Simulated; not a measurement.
**O_i (void) in MgF2 (P4_2/mnm): charge-transition levels and formation energies**

Aim: at which Fermi levels does O_i (void) in MgF2 (P4_2/mnm) change its charge? The model is a cell of 72 host atoms with 1 O put in.

Method: place-levels on PBEsol runs: charge-transition levels and formation energies with image-charge correction and potential alignment at the atomic sites; PAW set soft_1.

## Step 1: The starting structure

The cell holds 73 atoms: 24 Mg, 48 F and 1 O. Cell: a = 9.279 Å, b = 9.279 Å, c = 9.191 Å, α = 90.0°, β = 90.0°, γ = 90.0°. It derives from MgF2 (space group P4_2/mnm). Nearest the centre at fractional (0.000, 0.250, 0.250): O73 at 0.00 Å, F6 at 1.84 Å, F45 at 1.84 Å, F40 at 1.84 Å, F11 at 1.84 Å, Mg26 at 2.44 Å, Mg8 at 2.44 Å, Mg37 at 2.44 Å.

As a file:

```xyz
73
Lattice="9.2787 0.0000 0.0000 0.0000 9.2787 0.0000 0.0000 0.0000 9.1909" Properties=species:S:1:pos:R:3 pbc="T T T"
Mg    2.3197    2.3197    1.5318
Mg    0.0000    0.0000    0.0000
F     3.2315    3.2315    0.0000
F     3.7276    0.9118    1.5318
F     1.4079    1.4079    0.0000
F     0.9118    3.7276    1.5318
Mg    2.3197    2.3197    4.5955
Mg    0.0000    0.0000    3.0636
F     3.2315    3.2315    3.0636
F     3.7276    0.9118    4.5955
F     1.4079    1.4079    3.0636
F     0.9118    3.7276    4.5955
Mg    2.3197    2.3197    7.6591
Mg    0.0000    0.0000    6.1273
F     3.2315    3.2315    6.1273
F     3.7276    0.9118    7.6591
F     1.4079    1.4079    6.1273
F     0.9118    3.7276    7.6591
Mg    2.3197    6.9591    1.5318
Mg    0.0000    4.6394    0.0000
F     3.2315    7.8709    0.0000
F     3.7276    5.5512    1.5318
F     1.4079    6.0472    0.0000
F     0.9118    8.3669    1.5318
Mg    2.3197    6.9591    4.5955
Mg    0.0000    4.6394    3.0636
F     3.2315    7.8709    3.0636
F     3.7276    5.5512    4.5955
F     1.4079    6.0472    3.0636
F     0.9118    8.3669    4.5955
Mg    2.3197    6.9591    7.6591
Mg    0.0000    4.6394    6.1273
F     3.2315    7.8709    6.1273
F     3.7276    5.5512    7.6591
F     1.4079    6.0472    6.1273
F     0.9118    8.3669    7.6591
Mg    6.9591    2.3197    1.5318
Mg    4.6394    0.0000    0.0000
F     7.8709    3.2315    0.0000
F     8.3669    0.9118    1.5318
F     6.0472    1.4079    0.0000
F     5.5512    3.7276    1.5318
Mg    6.9591    2.3197    4.5955
Mg    4.6394    0.0000    3.0636
F     7.8709    3.2315    3.0636
F     8.3669    0.9118    4.5955
F     6.0472    1.4079    3.0636
F     5.5512    3.7276    4.5955
Mg    6.9591    2.3197    7.6591
Mg    4.6394    0.0000    6.1273
F     7.8709    3.2315    6.1273
F     8.3669    0.9118    7.6591
F     6.0472    1.4079    6.1273
F     5.5512    3.7276    7.6591
Mg    6.9591    6.9591    1.5318
Mg    4.6394    4.6394    0.0000
F     7.8709    7.8709    0.0000
F     8.3669    5.5512    1.5318
F     6.0472    6.0472    0.0000
F     5.5512    8.3669    1.5318
Mg    6.9591    6.9591    4.5955
Mg    4.6394    4.6394    3.0636
F     7.8709    7.8709    3.0636
F     8.3669    5.5512    4.5955
F     6.0472    6.0472    3.0636
F     5.5512    8.3669    4.5955
Mg    6.9591    6.9591    7.6591
Mg    4.6394    4.6394    6.1273
F     7.8709    7.8709    6.1273
F     8.3669    5.5512    7.6591
F     6.0472    6.0472    6.1273
F     5.5512    8.3669    7.6591
O     0.0000    2.3197    2.2977
```

Screening for the image-charge correction: ε∞ = (2.03, 2.03, 2.06), ε0 = (5.73, 5.73, 4.84), from a response run on this crystal (DFPT, PBEsol) at that run's own cell.

The cell's shortest repeat is 9.2 Å.

## Step 2: What was run first

A transition level is the Fermi level at which two charge states cost the same, so each charge needs its own total energy, at its own relaxed structure.

Each atom starts 0.05 Å or so off its site in a random direction: a symmetric start keeps its symmetry, and would miss off-centre moves and Jahn–Teller distortions. Forces are taken at one point at (¼, ¼, ¼). The cell holds 2 electrons more than the neutral one, with a uniform background that keeps it neutral on the whole.

The sampling was tested on the host first: at the k-points planned (1x1x1 shifted 0.25 0.25 0.25) its energy lies 0.000 eV an atom from the dense-mesh value, under the bound of 0.02 eV set for this test; that bounds the host's error, not the defect's.

One state's input; the others differ in charge, spin, start and seed, and in occupations where the table says so.

Contents of qm2.relax/input.yaml:

```yaml
crystal:
  lattice:
    - [4.63936861, 0.0, 0.0]
    - [0.0, 4.63936861, 0.0]
    - [0.0, 0.0, 3.06364118]
  atoms:
    - { symbol: Mg, position: [0.5, 0.5, 0.5] }
    - { symbol: Mg, position: [0.0, 0.0, 0.0] }
    - { symbol: F, position: [0.69653738, 0.69653738, 0.0] }
    - { symbol: F, position: [0.80346262, 0.19653738, 0.5] }
    - { symbol: F, position: [0.30346262, 0.30346262, 0.0] }
    - { symbol: F, position: [0.19653738, 0.80346262, 0.5] }
  supercell: [2, 2, 3]
  defects: [{ interstitial: { symbol: O, position: [0.0, 0.25, 0.25] } }]
total_charge: -2
basis:
  ecutwfc: 420
  xc_grid: 2
hamiltonian:
  xc: pbesol
  pseudopotentials: { kind: paw, paw: { folder: soft_1 }, xc_functional: pbe }
kpoints:
  mp_grid: { grid: [1, 1, 1], shift: [0.25, 0.25, 0.25] }
scf:
  occupations: { method: fixed }
  max_iter: 60
output:
  forces: true
  charged_corrections: { epsilon: [2.03, 2.03, 2.06], static_epsilon: [5.73, 5.73, 4.84] }
relax:
  f_tol: 0.02
  max_steps: 80
  random_displacement: { amplitude: 0.05, seed: 5282 }
checkpoint:
  write: "../qm2.relax.run"
  compress: false
  write_wavefunctions: true
  write_every: 100000
```

Started as:

```console
> dft run input.yaml --threads 4 --pin off --max-ram 7536MiB --backend cpu --events-out ev --progress --plain --runs-dir out
```

The relaxed structure is kept and the sampling changed to a 2×2×2 shifted mesh.

The run of this state that the levels use, under PBEsol:

Contents of qm2.point/input.yaml:

```yaml
crystal:
  checkpoint: "../qm2.relax.run"
  host: checkpoint
total_charge: -2
basis:
  ecutwfc: 420
  xc_grid: 2
hamiltonian:
  xc: pbesol
  pseudopotentials: { kind: paw, paw: { folder: soft_1 }, xc_functional: pbe }
kpoints:
  mp_grid: { grid: [2, 2, 2], shift: [0.5, 0.5, 0.5] }
scf:
  occupations: { method: fermi_dirac, width: 0.01 }
  max_iter: 60
output:
  forces: true
  eigenvalues: true
  charged_corrections:
    epsilon: [2.03, 2.03, 2.06]
    static_epsilon: [5.73, 5.73, 4.84]
    defect_position: [0.0, 0.25, 0.25]
  eigenstates: { localisation: true }
  populations: true
checkpoint:
  read: "../qm2.relax.run"
  write: "../qm2.point.run"
  compress: false
  write_wavefunctions: false
  write_every: 100000
```

Relaxations under PBEsol at one point at (¼, ¼, ¼); times on 4 threads of Arm Neoverse V1, shared host:

| charge | moment (μB) | occupations | outcome | steps | largest displacement against the far atoms (Å) | time |
| --- | --- | --- | --- | --- | --- | --- |
| −2 | 0 | fixed | converged | 8 | 0.64 | 2.3 min |
| −1 | 1 | fixed | converged | 13 | 1.51 | 6.2 min |
| 0 | 0 | fixed | not converged | 1 | - | 88 s |
| 0 | 0 | fermi-dirac | converged | 18 | 1.70 | 4.6 min |
| 0 | 2 | fixed | converged | 19 | 0.45 | 8.1 min |

Single points under PBEsol at a 2×2×2 shifted mesh; times on 4 threads of Arm Neoverse V1, shared host:

| charge | moment (μB) | occupations | outcome | time |
| --- | --- | --- | --- | --- |
| −2 | 0 | fermi-dirac | converged | 72 s |
| −1 | 1 | fermi-dirac | converged | 2.8 min |
| 0 | 0 | fermi-dirac | converged | 81 s |
| 0 | 2 | fermi-dirac | converged | 3.1 min |

Distances (Å) from O73 to the nearest atoms after relaxation with PBEsol:

| charge | moment (μB) | 1. | 2. | 3. | 4. | 5. | 6. |
| --- | --- | --- | --- | --- | --- | --- | --- |
| −2 | 0 | Mg 2.05 | Mg 2.05 | Mg 2.05 | Mg 2.05 | F 2.48 | F 2.48 |
| −1 | 1 | Mg 1.99 | Mg 1.99 | F 2.03 | Mg 2.06 | F 2.57 | F 2.65 |
| 0 | 0 | F 1.47 | Mg 2.09 | Mg 2.09 | Mg 2.11 | F 2.62 | F 2.73 |
| 0 | 2 | F 2.07 | Mg 2.11 | F 2.12 | F 2.13 | F 2.50 | F 2.55 |

## Step 3: Placing the levels, PBEsol

A charged cell interacts with its images and the background, and its potential has another zero than the host's. place-levels removes the first by a point-charge model, screened by the static dielectric constant since the ions have relaxed around the charge, and the second by comparing potentials at atoms far from the defect.

The host is a run of the defect-free crystal in the same cutoffs, grids and k-points, so that basis and sampling errors cancel in part in the differences. Its band edges come from a run of the primitive cell that searches the zone for them. The host is run in a cell of 18 atoms on a matching mesh. Chemical potentials are energies per atom of O (O2 molecule), run with the same functional and cutoff.

Contents of levels.point.yaml:

```yaml
host:
  run: host.point.run
  levels_from: { run: edges.point.run }
states: [qm2.point.run, qm1_M1.point.run, q0.point.run, q0_M2.point.run]
geometry_from:
  qm2.point.run: qm2.relax.run
  qm1_M1.point.run: qm1_M1.relax.run
  q0.point.run: q0.relax_smeared.run
  q0_M2.point.run: q0_M2.relax.run
  host.point.run: host.relax.run
chemical_potentials:
  O:
    energy: -558.291301
    dataset: <sha256 of the dataset>
epsilon: [2.03, 2.03, 2.06]
static_epsilon: [5.73, 5.73, 4.84]
vertical:
  - { from: qm1_M1.point.run, to: qm1_M1.point_neutral.run }
```

Started as:

```console
> dft place-levels levels.point.yaml -- --threads 4 --pin off --max-ram 7536MiB
```

Numbers of over 12 decimals in the logs are rounded to 6 here.

What it wrote:

```text
[... repeated set-up lines and file paths are left out, and long positions are rounded to six places ...]
(0/-1) 3.351 eV above the valence edge, 3.537 eV under the conduction edge
(-1/-2) 4.637 eV above the valence edge, 2.250 eV under the conduction edge
formation energy of charge 0: +3.325 eV with the Fermi level at the valence edge
formation energy of charge -1: +6.675 eV with the Fermi level at the valence edge
formation energy of charge -2: +11.312 eV with the Fermi level at the valence edge
vertical -1 to 0: no energy, since no alignment is typed
  the change from vertical[0].from (qm1_M1.point.run) to vertical[0].to (qm1_M1.point_neutral.run): by its spins about the atoms it stands at 0.855 0.341 0.333, with an rms radius of about 1.7 Å (1.0 1.1 0.8 Å across the planes of the cell's vectors); [...]
  edges by pbesol of host.levels_from (edges.point.run), its mesh sampled to repeats of 27.57 Å (the valence edge +0.099 eV and the conduction edge -0.585 eV from those of the host's own run), gap 6.887 eV; the host is sampled to repeats of 26.12 Å
  the defect's cells are sampled to repeats of 26.12 Å, like sampling
  charge 0: +0.000 eV for its dipole among its images, +0.000 omitted
  charge -1: -84980.1828 eV with its correction of +0.196 eV, at epsilon [5.73, 5.73, 4.84], aligned at sites: +0.2113 eV, mean over 36 atomic sites at or beyond 4.60 Å from the defect at [0.0000, 0.2500, 0.2500], with +0.000000 for the charge's moments and [...]
  charge -2: -84973.3408 eV with its correction of +1.155 eV, at epsilon [5.73, 5.73, 4.84], aligned at sites: +0.2363 eV, mean over 36 atomic sites at or beyond 4.60 Å from the defect at [0.0000, 0.2500, 0.2500], with +0.000000 for the charge's moments and [...]
  charge 0: states[3] (q0_M2.point.run) stands 0.946 eV higher, with a moment of 2.00 μB against 0.00
  of states[2] (q0.point.run): its displacements don't fall off away from the defect: farther atoms stand 0.02 Å off the host's places. [...]
  of states[1] (qm1_M1.point.run): the far atoms show a dipole or second moment of the defect's charge, for which the correction takes or leaves out 0.054 eV: further moments aren't read, and the relaxed atoms' own pattern can pass for one, so compare a [...]
  of states[0] (qm2.point.run): how wide its charge is, is not read beside other atoms or cores, and a band state would take no correction. [...]
  of states[3] (q0_M2.point.run): its displacements don't fall off away from the defect: farther atoms stand 0.024 Å off the host's places. [...]
  of vertical[0].from (qm1_M1.point.run): stability_check_not_made
```

Elapsed: 0.44 s, on 4 threads of Arm Neoverse V1, shared host.

Levels between the charges placed, in eV above the valence top:

|  | gap (eV) | (0/−1) | (−1/−2) |
| --- | --- | --- | --- |
| PBEsol | 6.89 | 3.35 | 4.64 |

Corrections by state:

| charge | moment (μB) | image terms and alignment (eV) | band filling (eV) | ε used | over the lowest of its charge, as the program ranks them, band filling apart (eV) |
| --- | --- | --- | --- | --- | --- |
| 0 | 0.0 | 0.000 | - | - | 0.000 |
| −1 | 1.0 | 0.196 | - | principal values (4.84, 5.73, 5.73) | 0.000 |
| −2 | 0.0 | 1.155 | - | principal values (4.84, 5.73, 5.73) | 0.000 |
| 0 | 2.0 | 0.000 | - | - | 0.946 |

The charged structures listed were also run neutral, and place-levels reads from each pair, by the potential or the spins, how wide the charge is by which they differ; that can be the carrier of either run.

| charge | rms radius (Å) | spread where it is widest against the cell (Å) | wide from (Å) | reading |
| --- | --- | --- | --- | --- |
| −1 | 1.7 | 1.06 | 1.61 | narrow |

The neutral runs of these pairs need not share the spin of the lowest neutral state, and very wide values only mean spread over the cell.

From the program's caveats on the states, each cut to its opening words:

- charge 0: its displacements don't fall off away from the defect: farther atoms stand 0.02 Å off the host's places
- charge −1 (1 μB): the far atoms show a dipole or second moment of the defect's charge, for which the correction takes or leaves out 0.054 eV: further moments aren't read, and [...]
- charge −1 (1 μB), 0 (2 μB): flagged: stability check not made
- charge −2: how wide its charge is, is not read beside other atoms or cores, and a band state would take no correction
- charge −2: its alignment with the host at atomic sites is doubtful: the mean over the far sites moves by -0.1077 eV from their farther parts to their nearer, more than [...]
- charge −2: its displacements don't fall off away from the defect: farther atoms stand 0.082 Å off the host's places
- charge 0 (2 μB): its displacements don't fall off away from the defect: farther atoms stand 0.024 Å off the host's places

The host's formation energy from the elements is -3.531 eV per atom; it sets how far the chemical potentials can move.

Limit set by the element alone; other compounds of these elements are not counted. Chemical potentials from the elements' reference states: F 0.00 eV, Mg -10.59 eV, O 0.00 eV. Formation energy by charge state (F-rich; gap 6.89 eV):

| charge | at valence top (eV) | at conduction bottom (eV) | correction included (eV) |
| --- | --- | --- | --- |
| 0 | 3.32 | 3.32 | 0.00 |
| −1 | 6.68 | -0.21 | 0.20 |
| −2 | 11.31 | -2.46 | 1.16 |

Fermi level (eV), lowest formation energy (eV) and a bar from the least value:
```
     0.00       3.32 ##############################
     0.63       3.32 ##############################
     1.25       3.32 ##############################
     1.88       3.32 ##############################
     2.50       3.32 ##############################
     3.13       3.32 ##############################
     3.76       2.92 ############################
     4.38       2.29 #########################
     5.01       1.29 ###################
     5.64       0.04 #############
     6.26      -1.21 ######
     6.89      -2.46
```

Limit set by the element alone; other compounds of these elements are not counted. Chemical potentials from the elements' reference states: Mg 0.00 eV, F -5.30 eV, O 0.00 eV. Formation energies (Mg-rich), with the Fermi level at the valence top and at the conduction bottom (gap 6.89 eV):

| charge | at valence top (eV) | at conduction bottom (eV) | correction included (eV) |
| --- | --- | --- | --- |
| 0 | 3.32 | 3.32 | 0.00 |
| −1 | 6.68 | -0.21 | 0.20 |
| −2 | 11.31 | -2.46 | 1.16 |

(Fermi level (eV), lowest formation energy (eV)): (0.00, 3.32), (0.63, 3.32), (1.25, 3.32), (1.88, 3.32), (2.50, 3.32), (3.13, 3.32), (3.76, 2.92), (4.38, 2.29), (5.01, 1.29), (5.64, 0.04), (6.26, -1.21), (6.89, -2.46)

## Step 4: Outcome

| Item | Value |
| --- | --- |
| gap of the host | 6.89 eV (PBEsol) |
| level (0/minus 1) | 3.35 eV above the valence top |
| level (minus 1/minus 2) | 4.64 eV above the valence top |
| lowest of the charges placed, just above the valence top (0.02 eV) | 0 |
| lowest of the charges placed, just below the conduction bottom (0.02 eV) | −2 |
| lowest formation energy at mid-gap of the charges run, F-rich | 3.23 eV |
| lowest formation energy at mid-gap of the charges run, Mg-rich | 3.23 eV |

What this shows: Of the charges placed (−2, −1 and 0), the lowest changes at 3.35 eV (0/−1) and 4.64 eV (−1/−2) above the valence top, in a gap of 6.89 eV. Charges above 0 and below −2 were not placed, so these runs say nothing of levels that involve them. States placed: 0 at 0 μB and 2 μB; −1 at 1 μB; −2 at 0 μB. Other spin states or structures, where not listed, weren't placed. At charge −1 and 0 the atom put in ends up to 1.7 Å from its starting place, so the name tells the start alone and the levels can join different sites. O is taken at its element; compounds, which aren't counted here, bound the chemical potentials and would shift these formation energies. The program doubts the alignment of potentials for at least one state, a sign that the cell is small. Limits: PBEsol makes the gap too small and tends to spread out bound carriers; where a gas molecule sets a chemical potential or the host's formation energy, its binding is uncorrected.

[Logs are printed without paths, hosts, clocks, repeated set-up lines and the standing remarks that a program may print on its own settings, such as how far it seeks lower states.]

[Hosts, paths, dates, database ids (printed as entryN), source tags and the programs' standing remarks are cut or masked in the printed files.]

[Where a table of states has a column of steps, it counts the stored structures, which are thinned; the runs took as many ionic steps or more.]

[A defect's name tells the site on which it was built; relaxed atoms can leave that site.]

[For some hosts the program warned that the k-mesh of the response run may be too coarse for force constants and the static dielectric constant; such warnings are not shown here.]
